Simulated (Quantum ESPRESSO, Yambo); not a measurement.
# Quasiparticle gap of TlBr (Pm-3m) in Yambo, part 3 of 3

How does a plane-wave GW calculation on TlBr (Pm-3m) run from the first input to the gap?

Quantum ESPRESSO 7.5 and Yambo 5.3.0; PBE and many-body steps on it, plane waves. Known limits of the many-body steps: not at the basis limit; no spin-orbit coupling; coarse k mesh.

So far. Step 3 (Bands along the symmetry lines): The gap is 1.864 eV, as in the run before at this level. Step 4 (Empty states on the mesh, 4×4×4 mesh, 162 bands): On this mesh the gap is 1.864 eV.

### 6. Screening and self-energy, 4×4×4 mesh, 162 bands, screening to 163.3 eV

G0W0 replaces the xc potential by the self-energy, built once from these orbitals. Only a window of levels is corrected, while the sums run over the empty bands that the input names.

This step: G0W0 on PBE, plane waves, norm-conserving pseudopotentials.

File gw1.in:

```
HF_and_locXC
gw0
dyson
ppa
em1d
rim_cut
RandQpts= 1000000
RandGvec= 1 RL
EXXRLvcs= 76 Ry
VXCRLvcs= 304 Ry
Chimod= "HARTREE"
% BndsRnXp
 1 | 162 |
%
NGsBlkXp= 12 Ry
% LongDrXp
 1 | 1 | 1 |
%
% GbndRnge
 1 | 162 |
%
DysSolver= "n"
ExtendOut
PPAPntXp= 27.21138 eV
% QPkrange
 3 | 3 | 18 | 21 |
 1 | 1 | 18 | 21 |
%
```

The run is started by

```console
> OMP_NUM_THREADS=1 mpirun -n 4 yambo -F gw1.in -J gw1 -C gw1 > gw1.log
```

The log of the run:

```text
 Yambo, version 5.3.0

 [02] CORE Variables Setup
 =========================

  [... cell, symmetries and grids as in the set-up ...]

  [02.05] Energies & Occupations
  ==============================

  [X] === General ===
  [X] Electronic Temperature                        :  0.000000  0.000000 [eV K]
  [X] Bosonic    Temperature                        :  0.000000  0.000000 [eV K]
  [X] Finite Temperature mode                       : no
  [X] El. density                                   :  0.60275E+24 [cm-3]
  [X] Fermi Level                                   :  7.529349 [eV]

  [X] === Gaps and Widths ===
  [X] Conduction Band Min                           :  1.864467 [eV]
  [X] Valence Band Max                              :  0.000000 [eV]
  [X] Filled Bands                                  :  19
  [X] Empty Bands                                   :   20  162
  [X] Direct Gap                                    :  1.864467 [eV]
  [X] Direct Gap localized at k                     :  3
  [X] Indirect Gap                                  :  1.864467 [eV]
  [X] Indirect Gap between kpts                     :  3  3
  [X] Last valence band width                       :  1.916830 [eV]
  [X] 1st conduction band width                     :  5.155643 [eV]

 [03] Transferred momenta grid and indexing
 ==========================================

 IBZ Q-points                                      :  10
 BZ  Q-points                                      :   64

 K/Q-points units:
 rlu = crystal or reduced units; cc = cartesian coordinates; iku = interal k-units

 Q [ 1]         [rlu]:  0.000000  0.000000  0.000000
 Q [ 2]         [rlu]:  0.000000  0.000000  0.250000
 Q [ 3]         [rlu]:  0.000000  0.000000 -0.500000
 Q [ 4]         [rlu]:  0.000000  0.250000  0.250000
 Q [ 5]         [rlu]:  0.000000  0.250000 -0.500000
 Q [ 6]         [rlu]:  0.000000 -0.500000 -0.500000
 Q [ 7]         [rlu]:  0.250000  0.250000  0.250000
 Q [ 8]         [rlu]:  0.250000  0.250000 -0.500000
 Q [ 9]         [rlu]:  0.250000 -0.500000 -0.500000
 Q [10]         [rlu]: -0.500000 -0.500000 -0.500000

 [04] Coloumb potential Random Integration (RIM)
 ===============================================

  [04.01] RIM initialization
  ==========================

  * Diagonal components only detected *

  8 x (sBL volume)        :  0.072879 [a.u.]
  sBZ random points       :  1000000
  Points outside the sBZ  :   7992674
  RL volume               :  0.583034 [a.u.]
  Integrated volume       :  0.583568 [a.u.]

  [04.02] RIM integrals
  =====================

  Gamma point sphere radius             :  0.075768 [a.u.]
  Points outside the sphere             :   799758
  [Int_sBZ(q=0) 1/q^2]*(Vol_sBZ)^(-1/3) =:  7.677921
                                 should be <:  7.795600

  Summary of Coulomb integrals for non-metallic bands |Q|[au] RIM/Bare

  Q [1] 0.100000E-4 0.984904 * Q [2] 0.208852 1.050352
  Q [4] 0.295361 1.048056 * Q [7] 0.361742 1.034451
  Q [3] 0.417703 1.019613 * Q [5] 0.467007 1.017752
  Q [8] 0.511580 1.015471 * Q [6] 0.590722 1.012155
  Q [9] 0.626555 1.010963 * Q [10] 0.723483 1.008585

 [05] Dipoles
 ============

  [05.01] Setup: observables and procedures
  =========================================

 [06] Dynamic Dielectric Matrix (PPA)
 ====================================

 [WR./gw1//ndb.pp]---------------------------------------------------------------
  Brillouin Zone Q/K grids (IBZ/BZ)                :   10   64   10   64
  RL vectors                                       :   6031 [WF]
  Coulomb cutoff potential                         : none
  Electronic Temperature                           :  0.000000 [K]
  Bosonic    Temperature                           :  0.000000 [K]
  PPA    diel. fun.  energies                      : Perdew, Burke & Ernzerhof(X)+Perdew, Burke & Ernzerhof(C)
  wavefunctions                                    : Perdew, Burke & Ernzerhof(X)+Perdew, Burke & Ernzerhof(C)
  Global Gauge                                     : length
  X matrix size                                    :   341
  X band range                                     :    1  162
  X e/h energy range                               : -1.000000 -1.000000 [eV]
  X Time ordering                                  : R
  X Hxc Kernel                                     : HARTREE
  X Drude frequency                                :  0.000000  0.000000
  X poles                                          :  100.0000 [o/o]
  RL vectors in the sum                            :   6031
  [r,Vnl] included                                 : yes
  Field direction                                  :  0.577350E-5  0.577350E-5  0.577350E-5
  BZ energy Double Grid                            : no
  BZ energy DbGd points                            : 0
  BZ Q point size factor                           : -1.000000
  X Optical Averaged directions                    : none

 [07] Local Exchange-Correlation + Non-Local Fock
 ================================================

 [VXC] Plane waves :   38089
 [EXS] Plane waves :   4801

 QP @ state[ 1 ] K range:  1  1
 QP @ state[ 1 ] b range:  18  21
 QP @ state[ 2 ] K range:  3  3
 QP @ state[ 2 ] b range:  18  21

 [xc] Functional : Perdew, Burke & Ernzerhof(X)+Perdew, Burke & Ernzerhof(C)
 [xc] LIBXC used to calculate xc functional
  PP Number of Atomic Species                      :  2
  NLCC RL compoments                               :   38089
  PP Number of Atomic Species                      :  2
  NLCC RL compoments                               :   38089

 [xc] E_xc :  -27.31938 [Ha]
      E_xc :  -54.63876 [Ry]

  Local XC kind (lXC) : Perdew, Burke & Ernzerhof(X)+Perdew, Burke & Ernzerhof(C)
  Non-Local XC kind (nlXC) : Hartree-Fock

  Corrections @ K [1] :  [eV]
 <18|nlXC|18> = -18.77189 -0.19074E-16 <18|lXC|18> = -13.88546  0.000000
 <19|nlXC|19> = -18.77199 -0.56942E-17 <19|lXC|19> = -13.88546 -0.18882E-15
 <20|nlXC|20> = -4.239406  0.26312E-19 <20|lXC|20> = -8.545526  0.000000
 <21|nlXC|21> = -4.239406 -0.19721E-17 <21|lXC|21> = -8.545525  0.000000

  Corrections @ K [3] :  [eV]
 <18|nlXC|18> = -19.69456  0.75398E-17 <18|lXC|18> = -14.77905 -0.37763E-15
 <19|nlXC|19> = -18.25606 -0.16637E-16 <19|lXC|19> = -14.94127  0.000000
 <20|nlXC|20> = -6.219975 -0.94134E-17 <20|lXC|20> = -9.447303  0.47204E-16
 <21|nlXC|21> = -5.552789  0.21375E-17 <21|lXC|21> = -10.01644 -0.70806E-16

 [08] Dyson equation: Newton solver
 ==================================

  [08.01] G0W0 (W PPA)
  ====================

  [  GW  ] Bands range     :    1  162
  [GW/PPA] G damping       :  0.100000 [eV]

  QP @ state[ 1 ] K range:  1  1
  QP @ state[ 1 ] b range:  18  21
  QP @ state[ 2 ] K range:  3  3
  QP @ state[ 2 ] b range:  18  21

   Sc/G bands                                       :    1  162
   Sc/G damping                                     :  0.100000 ev
   Sc bands terminator                              : no
   Sx RL components                                 :   4801

   QP @ state[ 1 ] K range                          :  1  1
   QP @ state[ 1 ] b range                          :  18  21
   QP @ state[ 2 ] K range                          :  3  3
   QP @ state[ 2 ] b range                          :  18  21
   GF energies kind                                 : Perdew, Burke & Ernzerhof(X)+Perdew, Burke & Ernzerhof(C)
   GF WF`s kind                                     : Perdew, Burke & Ernzerhof(X)+Perdew, Burke & Ernzerhof(C)
   Xs energies kind                                 : Perdew, Burke & Ernzerhof(X)+Perdew, Burke & Ernzerhof(C)
   Xs WF`s kind                                     : Perdew, Burke & Ernzerhof(X)+Perdew, Burke & Ernzerhof(C)

 [11] Game Over & Game summary
```

Numbers from this step:

```
G0W0 gap on the points computed              : 3.448 eV
starting gap on the mesh                     : 1.864 eV
k of the valence top                         : 0, 0, -0.5
k of the conduction bottom                   : 0, 0, -0.5
least direct G0W0 gap on the computed points : 3.448 eV
Z at the valence top                         : 0.8088
Z at the conduction bottom                   : 0.8331
```

The gap on the mesh goes from 1.86 eV to 3.45 eV, a correction of +1.58 eV.

Limits: finite bands, cutoff and mesh; no spin-orbit coupling; coarse k mesh. v1 is the top filled band, c1 the lowest empty one. Levels before and after the correction, in eV, zero at the valence-band top of each column:

```tsv
	conduction bottom	valence top
Kohn-Sham	1.86	0.00
G0W0	3.45	0.00
```

```tsv
	level	energy (eV)
Kohn-Sham	(0 0 -0.5) v2	-0.801
Kohn-Sham	(0 0 -0.5) v1	0.000
Kohn-Sham	(0 0 -0.5) c1	1.864
Kohn-Sham	(0 0 -0.5) c2	5.773
G0W0	(0 0 -0.5) v2	-1.139
G0W0	(0 0 -0.5) v1	0.000
G0W0	(0 0 -0.5) c1	3.448
G0W0	(0 0 -0.5) c2	7.784
```

### 7. Where the time went

Times are wall times on the hardware named with each run, good to a factor of about two.

```tsv
step	time	memory (GiB)
ground state	8.1 s	0.31
bands along the symmetry lines	5.2 s	0.26
empty states on the mesh	18 s	0.47
```

### 8. Outcome

```
PBE gap              : 1.86 eV, direct
G0W0 gap on the mesh : 3.45 eV
GW settings          : 4×4×4 mesh, 162 bands, screening to 163.3 eV, Godby-Needs plasmon pole
known limits         : not at the basis limit; no spin-orbit coupling; coarse k mesh
```

What this shows: G0W0 moves the gap on the mesh from 1.86 eV to 3.45 eV (+1.58 eV), with Z of 0.81 and 0.83 at the edges. Only 2 of the mesh's irreducible points were corrected, so a valley elsewhere could overtake. The dearest step here is «screening and self-energy». Bands and cutoff are finite, so the gap is not at the basis limit. The miss can reach some tenths of an eV and take either sign; the mesh is an error of its own. In the G0W0 run levels were corrected at 2 k points alone, so a gap called «on the mesh» is the least over those, and an edge elsewhere would be missed. The 4×4×4 mesh is coarse for this cell, which bears on the long-range parts of exchange and screening. Where an edge is built on 6p states of lead, bismuth or thallium, scalar-relativistic gaps usually stand too wide, by a few tenths to over one eV. The many-body steps are scalar-relativistic: spin-orbit coupling is not in them.

[Paths, hosts, dates, memory and timing lines, banners, echoed tables and standing remarks are left out of the program output.]

[Logs are printed without paths, hosts, clocks, repeated set-up lines and the standing remarks that a program may print on its own settings, such as how far it seeks lower states.]

[Runs of the session that timed out or met a known fault of the program may be left out.]

[Hosts, paths, dates, database ids (printed as entryN), source tags and the programs' standing remarks are cut or masked in the printed files.]
